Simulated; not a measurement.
## The interstitial Na_i (void) in SiC (P6_3mc) at charge 0

Wanted: the geometry of Na_i (void) at charge 0 in SiC (P6_3mc), and the states that it brings. We take a cell of 108 host atoms with 1 Na put in.

Calculated with an electronic-structure code; plane-wave PAW DFT, r2SCAN; relaxation and single points of a defect supercell.

**1. The structure**

The cell holds 109 atoms: 54 Si, 54 C and 1 Na. Its edges and angles: a = 9.236 Å, b = 9.236 Å, c = 15.108 Å, α = 90.0°, β = 90.0°, γ = 120.0°. It derives from SiC (space group P6_3mc). Nearest the centre at fractional (0.111, 0.222, 0.437): Na109 at 0.00 Å, Si5 at 2.01 Å, Si53 at 2.01 Å, Si17 at 2.01 Å, C8 at 2.01 Å, C56 at 2.01 Å, C20 at 2.01 Å, Si74 at 2.37 Å.

Screening for the image-charge correction: ε∞ = (7.09, 7.09, 7.35), ε0 = (10.43, 10.43, 10.95), computed on the host (DFPT, PBEsol, on the r2SCAN cell), and a cell off the functional's own equilibrium shifts the ionic part.

The cell's shortest repeat is 9.2 Å.

Spin is on, and the cell's moment is fixed at 1 μB.

**2. Geometry, r2SCAN**

Each atom starts 0.05 Å or so off its site in a random direction: a symmetric start keeps its symmetry, and would miss off-centre moves and Jahn–Teller distortions. Forces are taken at one point at (¼, ¼, ¼). The electron count is odd, so at least one spin is unpaired; this run locks the moment at 1 μB.

Input file q0_M1.relax/input.yaml:

```yaml
crystal:
  lattice:
    - [3.07866498, 0.0, 0.0]
    - [-1.53933249, 2.66620208, 0.0]
    - [0.0, 0.0, 15.1078644]
  atoms:
    - { symbol: Si, position: [0.33333333, 0.66666667, 0.8329854] }
    - { symbol: Si, position: [0.66666667, 0.33333333, 0.3329854] }
    - { symbol: Si, position: [0.66666667, 0.33333333, 0.66650102] }
    - { symbol: Si, position: [0.33333333, 0.66666667, 0.16650102] }
    - { symbol: Si, position: [0.0, 0.0, 0.49972248] }
    - { symbol: Si, position: [0.0, 0.0, 0.99972248] }
    - { symbol: C, position: [0.0, 0.0, 0.87436694] }
    - { symbol: C, position: [0.0, 0.0, 0.37436694] }
    - { symbol: C, position: [0.33333333, 0.66666667, 0.70799668] }
    - { symbol: C, position: [0.66666667, 0.33333333, 0.20799668] }
    - { symbol: C, position: [0.66666667, 0.33333333, 0.54152848] }
    - { symbol: C, position: [0.33333333, 0.66666667, 0.04152848] }
  supercell: [3, 3, 1]
  defects:
    - { interstitial: { symbol: Na, position: [0.111111, 0.222222, 0.437048] } }
basis:
  ecutwfc: 500
  xc_grid: 2
hamiltonian:
  xc: r2scan
  pseudopotentials: { kind: paw, paw: { folder: soft_1 } }
kpoints:
  mp_grid: { grid: [1, 1, 1], shift: [0.25, 0.25, 0.25] }
magnetization:
  spin_polarized: true
  initial_magnetization: 1
  spin_locking: { lock_magnetization: hard }
scf:
  occupations: { method: fixed }
  max_iter: 60
output:
  forces: true
  charged_corrections:
    epsilon: [7.09, 7.09, 7.35]
    static_epsilon: [10.43, 10.43, 10.95]
relax:
  f_tol: 0.02
  max_steps: 80
  random_displacement: { amplitude: 0.05, seed: 1959 }
checkpoint:
  write: "../q0_M1.relax.run"
  compress: false
  write_wavefunctions: true
  write_every: 100000
```

On the command line:

```
$ dft run input.yaml --threads 4 --pin off --max-ram 15073MiB --backend cpu --events-out ev --progress --plain --runs-dir out
```

Numbers of over 12 decimals in the logs are rounded to 6 here.

The log of the run:

```text
[... repeated set-up lines and file paths are left out, and long positions are rounded to six places ...]
Warning: This run holds its total moment fixed (magnetization.spin_locking.lock_magnetization: hard) and mixes its density by anderson or broyden (scf.mixing.algorithm, typed or taken by auto). [...]
Engine: dft, aarch64-unknown-linux-gnu
Pseudopotentials: kind: paw
Pseudopotential: Si, paw, valence charge 4, recommended cutoff 500 eV (meta_gga), soft_1/Si.paw
Pseudopotential: C, paw, valence charge 4, recommended cutoff 500 eV (meta_gga), soft_1/C.paw
Pseudopotential: Na, paw, valence charge 9, recommended cutoff 500 eV (meta_gga), soft_1/Na.paw
Functional definition: r2SCAN
  parameter k0 = 0.174
  parameter k1 = 0.065
  parameter a1 = 4.9479
  exchange = r2scan_x(k0 = k0, k1 = k1, a1 = a1)
  correlation = r2scan_c
Crystal: 109 atoms, lattice volume = 1116.095 Å³
Basis set: ecut = 500 eV, 28399 PW (Γ), exchange–correlation on 144×144×240 points (8 copies of the dense FFT grid, shifted against one another)
Bands: 330, of which v1, the nominal top of the filled ones, is band 221 counted from 1 (220 counted from 0)
Symmetry: 1 space group operations
k-points: 1
Non-local potential: Si, projectors of the file, l = 0: 2, l = 1: 2, l = 2: 1
Non-local potential: C, projectors of the file, l = 0: 2, l = 1: 2, l = 2: 1
Non-local potential: Na, projectors of the file, l = 0: 3, l = 1: 2, l = 2: 1
PAW form: soft (Blöchl's): semilocal exchange-correlation on the pseudo side does not see the compensation charge
PAW frozen core: Si, regenerated for the run's functional (the file was generated under x = pbe(κ = 0.804, μ = 0.219515), c = pbe(β = 0.066725))
PAW frozen core: C, regenerated for the run's functional (the file was generated under x = pbe(κ = 0.804, μ = 0.219515), c = pbe(β = 0.066725))
PAW frozen core: Na, regenerated for the run's functional (the file was generated under x = pbe(κ = 0.804, μ = 0.219515), c = pbe(β = 0.066725))
PAW one-centre angular grid: Si, 302 points (default); XC on 160 Gauss nodes
PAW one-centre angular grid: C, 302 points (default); XC on 219 of its mesh's 2255 points in the sphere
PAW one-centre angular grid: Na, 302 points (default); XC on 317 of its mesh's 2451 points in the sphere
Initial density: superposition of atomic densities (chi_scale 0.1, normalization cell, long waves kept (reshape's long-wave potential 0.43 eV rms))
Starting moments: Σ|m| = 1 μB on 109 of 109 sites
Initial wavefunctions: pseudopotential atomic-orbital guess
Functional: x = r2scan, c = r2scan; τ floored in thin density (d = 2e-4 eV/Å³)
SCF iter   1: F=—  HF=-49685.722067 eV  |F-HF|=—  |Δ(HF+E_count)|=         —  Δρ=7.21e-2 (↑7.16e-2 ↓7.21e-2)  dr2=2.90e2  dr2_τ=7.46e0  dr2_m=1.61e-2  M=1.000 μB ∫|m|=1.002 μB  β_m=1.20  ethr=3.10e-3  ⟨swp⟩=5.0  Hψ=2240  notcnv=0  defer=210
preconditioner: auto → Resta (q_TF=auto, 2.337 Å⁻¹)  ε∞=3.8  [insulator: Δε(μ)=0.283 eV  Ē_g=13.717 eV  n_scr=244 (ndim 8)  ℏωp=23.1 eV  f_vac=0.000  ε∞_Penn≈3.8]
spin=Collinear: Resta preconditioning applied to the charge; magnetization (m = ρ↑ − ρ↓) channel mixes plain (no charge-response kernel on spin).
SCF iter   2: F=—  HF=-49629.148269 eV  |F-HF|=—  |Δ(HF+E_count)|=    5.66e1  Δρ=4.20e-2 (↑4.19e-2 ↓4.20e-2)  dr2=9.64e1  dr2_τ=3.86e-1  dr2_m=7.74e-4  M=1.000 μB ∫|m|=1.107 μB  β_m=1.20  ethr=3.10e-3  ⟨swp⟩=3.0  Hψ=1124  notcnv=0  defer=213  κ⁻¹=1.0e0(r=1)
SCF iter   3: F=—  HF=-49610.870619 eV  |F-HF|=—  |Δ(HF+E_count)|=    1.83e1  Δρ=1.57e-2 (↑1.57e-2 ↓1.57e-2)  dr2=7.76e0  dr2_τ=3.59e-2  dr2_m=2.97e-3  M=1.000 μB ∫|m|=1.209 μB  β_m=1.20  ethr=3.10e-3  ⟨swp⟩=3.0  Hψ=1012  notcnv=0  defer=213  κ⁻¹=6.3e-2(r=2)
SCF iter   4: F=—  HF=-49611.631127 eV  |F-HF|=—  |Δ(HF+E_count)|=   7.61e-1  Δρ=1.05e-2 (↑1.05e-2 ↓1.04e-2)  dr2=2.83e0  dr2_τ=1.50e-2  dr2_m=3.22e-4  M=1.000 μB ∫|m|=1.178 μB  β_m=1.20  ethr=1.76e-3  ⟨swp⟩=3.5  Hψ=943  notcnv=0  defer=215  κ⁻¹=3.4e-3(r=3)
SCF iter   5: F=—  HF=-49612.075294 eV  |F-HF|=—  |Δ(HF+E_count)|=   4.44e-1  Δρ=1.41e-3 (↑1.41e-3 ↓1.29e-3)  dr2=1.50e-1  dr2_τ=1.05e-3  dr2_m=3.79e-3  M=1.000 μB ∫|m|=1.163 μB  β_m=1.20  ethr=6.41e-4  ⟨swp⟩=3.5  Hψ=890  notcnv=0  defer=214  κ⁻¹=5.0e-4(r=4)
SCF iter   6: F=—  HF=-49612.094667 eV  |F-HF|=—  |Δ(HF+E_count)|=   1.94e-2  Δρ=9.92e-4 (↑9.92e-4 ↓9.48e-4)  dr2=8.66e-2  dr2_τ=2.91e-4  dr2_m=6.44e-4  M=1.000 μB ∫|m|=1.150 μB  β_m=1.20  ethr=3.41e-5  ⟨swp⟩=3.5  Hψ=620  notcnv=0  defer=215  κ⁻¹=6.7e-5(r=5)
SCF iter   7: F=—  HF=-49612.096770 eV  |F-HF|=—  |Δ(HF+E_count)|=   2.10e-3  Δρ=5.30e-4 (↑5.30e-4 ↓4.47e-4)  dr2=2.96e-2  dr2_τ=6.25e-5  dr2_m=4.78e-4  M=1.000 μB ∫|m|=1.162 μB  β_m=1.20  ethr=1.96e-5  ⟨swp⟩=4.0  Hψ=787  notcnv=0  defer=215  κ⁻¹=1.0e-5(r=6)
SCF iter   8: F=—  HF=-49612.096913 eV  |F-HF|=—  |Δ(HF+E_count)|=   1.42e-4  Δρ=3.60e-4 (↑3.60e-4 ↓3.54e-4)  dr2=5.60e-3  dr2_τ=2.16e-5  dr2_m=4.91e-5  M=1.000 μB ∫|m|=1.156 μB  β_m=1.20  ethr=6.71e-6  ⟨swp⟩=3.0  Hψ=731  notcnv=0  defer=215  κ⁻¹=6.2e-6(r=7)
SCF iter   9: F=—  HF=-49612.097540 eV  |F-HF|=—  |Δ(HF+E_count)|=   6.27e-4  Δρ=1.13e-4 (↑1.13e-4 ↓1.10e-4)  dr2=4.68e-4  dr2_τ=2.29e-6  dr2_m=1.10e-5  M=1.000 μB ∫|m|=1.156 μB  β_m=1.20  ethr=1.27e-6  ⟨swp⟩=2.5  Hψ=992  notcnv=0  defer=215  κ⁻¹=7.3e-7(r=8)
SCF iter  10: F=—  HF=-49612.097706 eV  |F-HF|=—  |Δ(HF+E_count)|=   1.66e-4  Δρ=5.03e-5 (↑4.97e-5 ↓5.03e-5)  dr2=9.87e-5  dr2_τ=4.28e-7  dr2_m=1.26e-6  M=1.000 μB ∫|m|=1.155 μB  β_m=1.20  ethr=1.06e-7  ⟨swp⟩=2.0  Hψ=775  notcnv=0  defer=215  κ⁻¹=9.1e-7(r=8)
SCF iter  11: F=—  HF=-49612.097729 eV  |F-HF|=—  |Δ(HF+E_count)|=   2.27e-5  Δρ=1.64e-5 (↑1.64e-5 ↓1.62e-5)  dr2=1.45e-5  dr2_τ=5.64e-8  dr2_m=4.80e-7  M=1.000 μB ∫|m|=1.155 μB  β_m=1.20  ethr=2.24e-8  ⟨swp⟩=2.0  Hψ=888  notcnv=0  defer=215  κ⁻¹=2.4e-6(r=8)
SCF iter  12: F=-49612.097730 eV  HF=-49612.097730 eV  |F-HF|=7.59e-7  |Δ(HF+E_count)|=   1.52e-6  Δρ=9.17e-6 (↑9.17e-6 ↓9.14e-6)  dr2=3.06e-6  dr2_τ=1.68e-8  dr2_m=2.72e-8  M=1.000 μB ∫|m|=1.155 μB  ethr=2.27e-9  ⟨swp⟩=3.5  Hψ=1534  notcnv=0
SCF 1 converged in 12 iterations: F = -49612.097730 eV  dr2 = 3.06e-6
  greatest PAW one-centre occupation: 1.002 electrons in one spin orbital (limit 2), on the Na atom at site 108 (counted from 0), in its partial waves of l = 1
relax step   1: F+E_penalty+E_count = -49612.09772959 eV  Δ(F+E_penalty+E_count) = +0.000e0 eV  max|allowed force component| = 5.601e0 eV/Å  Δτ_max = 0.0000 Å  (12 SCF iters, dr2 threshold 1.00e-5 eV, accepted)
[... the SCF cycles and remarks between the steps are left out from here to the last step ...]
relax step   2: F+E_penalty+E_count = -49616.61342964 eV  Δ(F+E_penalty+E_count) = -4.516e0 eV  max|allowed force component| = 1.582e0 eV/Å  Δτ_max = 0.1466 Å  (9 SCF iters, dr2 threshold 1.00e-4 eV, accepted)
relax step   3: F+E_penalty+E_count = -49617.80707812 eV  Δ(F+E_penalty+E_count) = -1.194e0 eV  max|allowed force component| = 2.943e-1 eV/Å  Δτ_max = 0.0849 Å  (9 SCF iters, dr2 threshold 1.00e-4 eV, accepted)
relax step   4: F+E_penalty+E_count = -49617.84392459 eV  Δ(F+E_penalty+E_count) = -3.685e-2 eV  max|allowed force component| = 1.294e-1 eV/Å  Δτ_max = 0.0182 Å  (8 SCF iters, dr2 threshold 5.41e-6 eV, accepted)
relax step   5: F+E_penalty+E_count = -49617.84975452 eV  Δ(F+E_penalty+E_count) = -5.830e-3 eV  max|allowed force component| = 5.599e-2 eV/Å  Δτ_max = 0.0046 Å  (8 SCF iters, dr2 threshold 1.05e-6 eV, accepted)
relax step   6: F+E_penalty+E_count = -49617.85087734 eV  Δ(F+E_penalty+E_count) = -1.123e-3 eV  max|allowed force component| = 2.649e-2 eV/Å  Δτ_max = 0.0030 Å  (8 SCF iters, dr2 threshold 5.87e-7 eV, accepted)
SCF iter   1: F=—  HF=-49617.851423 eV  |F-HF|=—  |Δ(HF+E_count)|=         —  Δρ=3.42e-5 (↑3.42e-5 ↓3.28e-5)  dr2=4.72e-5  dr2_τ=1.07e-5  dr2_m=7.07e-7  M=1.000 μB ∫|m|=1.147 μB  β_m=1.20  ethr=1.48e-7  ⟨swp⟩=4.5  Hψ=1256  notcnv=0  defer=215
SCF iter   2: F=—  HF=-49617.850984 eV  |F-HF|=—  |Δ(HF+E_count)|=   4.40e-4  Δρ=2.53e-5 (↑2.53e-5 ↓2.43e-5)  dr2=2.52e-5  dr2_τ=7.67e-8  dr2_m=1.03e-7  M=1.000 μB ∫|m|=1.147 μB  β_m=1.20  ethr=1.07e-8  ⟨swp⟩=2.0  Hψ=1085  notcnv=0  defer=211  κ⁻¹=1.0e0(r=1)
SCF iter   3: F=—  HF=-49617.850980 eV  |F-HF|=—  |Δ(HF+E_count)|=   3.12e-6  Δρ=1.31e-5 (↑1.28e-5 ↓1.31e-5)  dr2=6.94e-6  dr2_τ=2.37e-8  dr2_m=4.53e-9  M=1.000 μB ∫|m|=1.147 μB  β_m=1.20  ethr=5.72e-9  ⟨swp⟩=3.0  Hψ=920  notcnv=0  defer=211  κ⁻¹=2.4e-1(r=2)
SCF iter   4: F=—  HF=-49617.850980 eV  |F-HF|=—  |Δ(HF+E_count)|=   4.48e-7  Δρ=4.85e-6 (↑3.86e-6 ↓4.85e-6)  dr2=8.44e-7  dr2_τ=3.10e-9  dr2_m=1.49e-8  M=1.000 μB ∫|m|=1.147 μB  β_m=1.20  ethr=1.57e-9  ⟨swp⟩=2.0  Hψ=889  notcnv=0  defer=211  κ⁻¹=1.8e-2(r=3)
SCF iter   5: F=—  HF=-49617.850980 eV  |F-HF|=—  |Δ(HF+E_count)|=   2.26e-7  Δρ=1.94e-6 (↑1.94e-6 ↓1.88e-6)  dr2=1.39e-7  dr2_τ=5.23e-10  dr2_m=4.99e-10  M=1.000 μB ∫|m|=1.147 μB  β_m=1.20  ethr=1.91e-10  ⟨swp⟩=2.0  Hψ=883  notcnv=0  defer=211  κ⁻¹=2.6e-3(r=4)
SCF iter   6: F=—  HF=-49617.850980 eV  |F-HF|=—  |Δ(HF+E_count)|=   3.44e-8  Δρ=8.96e-7 (↑8.96e-7 ↓8.64e-7)  dr2=2.96e-8  dr2_τ=1.51e-10  dr2_m=6.35e-10  M=1.000 μB ∫|m|=1.147 μB  β_m=1.20  ethr=2.27e-11  ⟨swp⟩=3.5  Hψ=1549  notcnv=0  κ⁻¹=3.3e-4(r=5)
SCF iter   7: F=-49617.850980 eV  HF=-49617.850980 eV  |F-HF|=2.02e-9  |Δ(HF+E_count)|=   8.29e-9  Δρ=5.24e-7 (↑5.24e-7 ↓4.79e-7)  dr2=9.04e-9  dr2_τ=5.04e-11  dr2_m=1.51e-10  M=1.000 μB ∫|m|=1.147 μB  ethr=6.71e-12  ⟨swp⟩=3.0  Hψ=1262  notcnv=0
SCF 7 converged in 7 iterations: F = -49617.850980 eV  dr2 = 9.04e-9
relax step   7: F+E_penalty+E_count = -49617.85098025 eV  Δ(F+E_penalty+E_count) = -1.029e-4 eV  max|allowed force component| = 1.254e-2 eV/Å  Δτ_max = 0.0015 Å  (7 SCF iters, accepted)
NSCF: frozen V_eff on 1 k-points
the band table was solved once a step of the walk had ended and its energy, with any forces and stress, was formed, with the checks that follow a solve (3525 applications of the Hamiltonian). They found nothing against the state; [...]
iter 1 solved again at ethr=2.06e-12 eV; its pass at ethr=3.10e-3 eV (dr2=9.08e-9 eV) is discarded
SCF iter   1: F=—  HF=-49617.850980 eV  |F-HF|=—  |Δ(HF+E_count)|=         —  Δρ=5.24e-7 (↑5.24e-7 ↓4.80e-7)  dr2=9.02e-9  dr2_τ=5.03e-11  dr2_m=1.50e-10  M=1.000 μB ∫|m|=1.147 μB  β_m=1.20  ethr=2.06e-12  ⟨swp⟩=2.0  Hψ=2237  notcnv=0
SCF iter   2: F=-49617.850980 eV  HF=-49617.850980 eV  |F-HF|=1.76e-9  |Δ(HF+E_count)|=   1.79e-9  Δρ=3.80e-7 (↑3.80e-7 ↓3.71e-7)  dr2=5.12e-9  dr2_τ=2.52e-11  dr2_m=1.65e-11  M=1.000 μB ∫|m|=1.147 μB  ethr=2.05e-12  ⟨swp⟩=2.0  Hψ=1068  notcnv=0
SCF 8 converged in 2 iterations: F = -49617.850980 eV  dr2 = 5.12e-9
NSCF: frozen V_eff on 1 k-points
the band table was solved once a step of the walk had ended and its energy, with any forces and stress, was formed, with the checks that follow a solve (2118 applications of the Hamiltonian). They found nothing against the state; [...]
SCF converged after 2 iterations
Stability not checked: this state was not tested for a lower state beside it, because the mixer in use, unlike msr1, does not test its closes by its own steps (another_mixer; see scf.mixing.algorithm and scf.lower_state_search)
Magnetization: 1.0000 μB (221.0000 up, 220.0000 down)
Absolute magnetization: 1.1508 μB (∫|ρ↑−ρ↓|, with the PAW one-centre terms)
Spin contamination: 0.0009 ħ² per cell (⟨S²⟩ above its minimum at these occupations)
Per-site moments (μB) at R_I (Å): [(0.00125281, 0.775216), (0.000804732, 0.765433), (0.00346215, 0.774172), [... 106 left out ...]
Free energy (F): -49617.850980 eV
Harris-Foulkes:  -49617.850980 eV  (|F-HF|=1.76e-9)
Internal energy: -49617.850980 eV  (E = F + TS)
E sigma→0 (E₀):  -49617.850980 eV
Fermi energy:    12.216605 (↑ 12.216605, ↓ 9.236523) eV
--- Per-component energies (eV) ---
  E_band       = 1241.498616
  E_kinetic    = 7343.736527
  E_local      = -6853.687491  (includes V_loc(G=0)·N_el)
  E_nonlocal   = 2665.592164
  E_hartree    = 2413.529481
  E_xc         = -5520.618221
  E_vxc        = -6424.788868  (∫ρ·V_xc dr)
  E_paw        = -33773.063119  (= ΣΔE_a)
  E_vpaw       = -616.771422  (= ΣTr[D̂ρ^β])
  E_aug_tail   = 0.000732  (compensation charges beyond the density's cutoff)
  E_vtau       = 300.357943  (kinetic-family band-sum trace: ∫τ·v_τ [+ j·A + Jᵃ·Aᵃ] dr)
  E_ewald      = -15887.849609
  E_core_change = -5.491444  (= ΣΔE_core)
  E_smearing   = -0.000000  (= −TS)
  E_closure    = -0.000000  (closes the sum)
  Σ components = -49617.850980   (vs F -49617.850980, Δ=0.00e0)
--- Forces (eV/Å), atoms counted from 1 ---
  atom   1  Si    -0.00037320     0.00065536    -0.00049650
  atom   2  Si    -0.00022710     0.00047117     0.00178404
  [... 2 atoms left out ...]
  atom   5  Si    -0.00296988    -0.00019402     0.00607675
  [... 2 atoms left out ...]
  atom   8  C      0.00048908    -0.00037261    -0.00290447
  [... 5 atoms left out ...]
  atom  14  Si     0.00160176     0.00025199    -0.00071233
  [... 2 atoms left out ...]
  atom  17  Si    -0.00024495     0.00157249     0.00045017
  [... 2 atoms left out ...]
  atom  20  C     -0.00001067     0.00214699     0.00189526
  [... 32 atoms left out ...]
  atom  53  Si     0.00086250     0.00388163     0.00705995
  [... 2 atoms left out ...]
  atom  56  C      0.00154608     0.00025839    -0.00254249
  [... 17 atoms left out ...]
  atom  74  Si     0.00117628    -0.00253836    -0.00126579
  [... 34 atoms left out ...]
  atom 109  Na    -0.00248353    -0.00456447    -0.01292330
  max |Σ_I F_I| component: 4.20e-2 eV/Å
--- Band table (eV) ---
  k-point 0 ↑: bands = ["-44.6044", "-15.2729", "-15.2690", "-15.1760", [... 322 left out ...] "18.2319", "18.2592", "18.3061", "18.3217"]
  k-point 0 ↓: bands = ["-44.6043", "-15.2725", "-15.2684", "-15.1757", [... 322 left out ...] "18.2501", "18.2780", "18.3256", "18.3425"]
--- Relaxed structure (7 steps of the walk, 7 accepted, 0 SCFs on fresh bases) ---
  F+E_penalty+E_count = -49617.85098025 eV   max|allowed force component| = 1.254e-2 eV/Å
  atoms:
    - { symbol: Si, position: [0.112129, 0.221494, 0.832896] }
    - { symbol: Si, position: [0.225566, 0.108213, 0.329333] }
    [... 2 atoms left out ...]
    - { symbol: Si, position: [-0.009664, -0.019016, 0.505806] }
    [... 2 atoms left out ...]
    - { symbol: C, position: [-0.005167, -0.006360, 0.373339] }
    [... 5 atoms left out ...]
    - { symbol: Si, position: [0.225794, 0.453457, 0.329293] }
    [... 2 atoms left out ...]
    - { symbol: Si, position: [-0.010187, 0.343786, 0.505267] }
    [... 2 atoms left out ...]
    - { symbol: C, position: [-0.004219, 0.338122, 0.373371] }
    [... 32 atoms left out ...]
    - { symbol: Si, position: [0.352558, 0.343256, 0.505844] }
    [... 2 atoms left out ...]
    - { symbol: C, position: [0.340130, 0.338925, 0.373355] }
    [... 17 atoms left out ...]
    - { symbol: Si, position: [0.880407, 0.108114, 0.329284] }
    [... 34 atoms left out ...]
    - { symbol: Na, position: [0.110707, 0.223098, 0.438448] }
```

Run time: 9.5 min. Hardware: 4 threads of Arm Neoverse V1, shared host; peak memory 5.4 GiB; 38 min of CPU time.

The steps of the relaxation:

```
step  energy less that of the first step (eV)  largest force component (eV/Å)
   1                                   0.0000                          5.6008
   2                                  -4.5157                          1.5820
   3                                  -5.7093                          0.2943
   4                                  -5.7462                          0.1294
   5                                  -5.7520                          0.0560
   6                                  -5.7531                          0.0265
   7                                  -5.7533                          0.0125
```

The atoms that moved most (Å, from the sites as typed, ahead of the random displacement, the mean shift of all atoms taken out):

```
atom      dx      dy      dz  length
Si17  -0.145   0.083   0.084   0.187
 Si5  -0.005  -0.153   0.092   0.178
Si53   0.129   0.079   0.093   0.177
 C95  -0.066   0.039   0.054   0.093
Si14  -0.012   0.072  -0.056   0.091
Si74  -0.068  -0.025  -0.056   0.091
C107  -0.006  -0.072   0.047   0.086
 C59   0.057   0.038   0.047   0.083
```

The largest force component ends at 0.0125 eV/Å, within the tolerance of 0.02 eV/Å. The energy fell by 5.75 eV, counted from the randomly displaced start.

Neighbours of Na109 at the end:

```
atom  distance (Å)
 C56         2.082
  C8         2.082
 C20         2.086
Si17         2.180
Si53         2.186
 Si5         2.188
 C23         2.364
 C83         2.366
 C11         2.370
```

[end of part 1 of 2]

[Logs are printed without paths, hosts, clocks, repeated set-up lines and the standing remarks that a program may print on its own settings, such as how far it seeks lower states.]

[Hosts, paths, dates, database ids (printed as entryN), source tags and the programs' standing remarks are cut or masked in the printed files.]

[A defect's name tells the site on which it was built; relaxed atoms can leave that site.]

[For some hosts the program warned that the k-mesh of the response run may be too coarse for force constants and the static dielectric constant; such warnings are not shown here.]
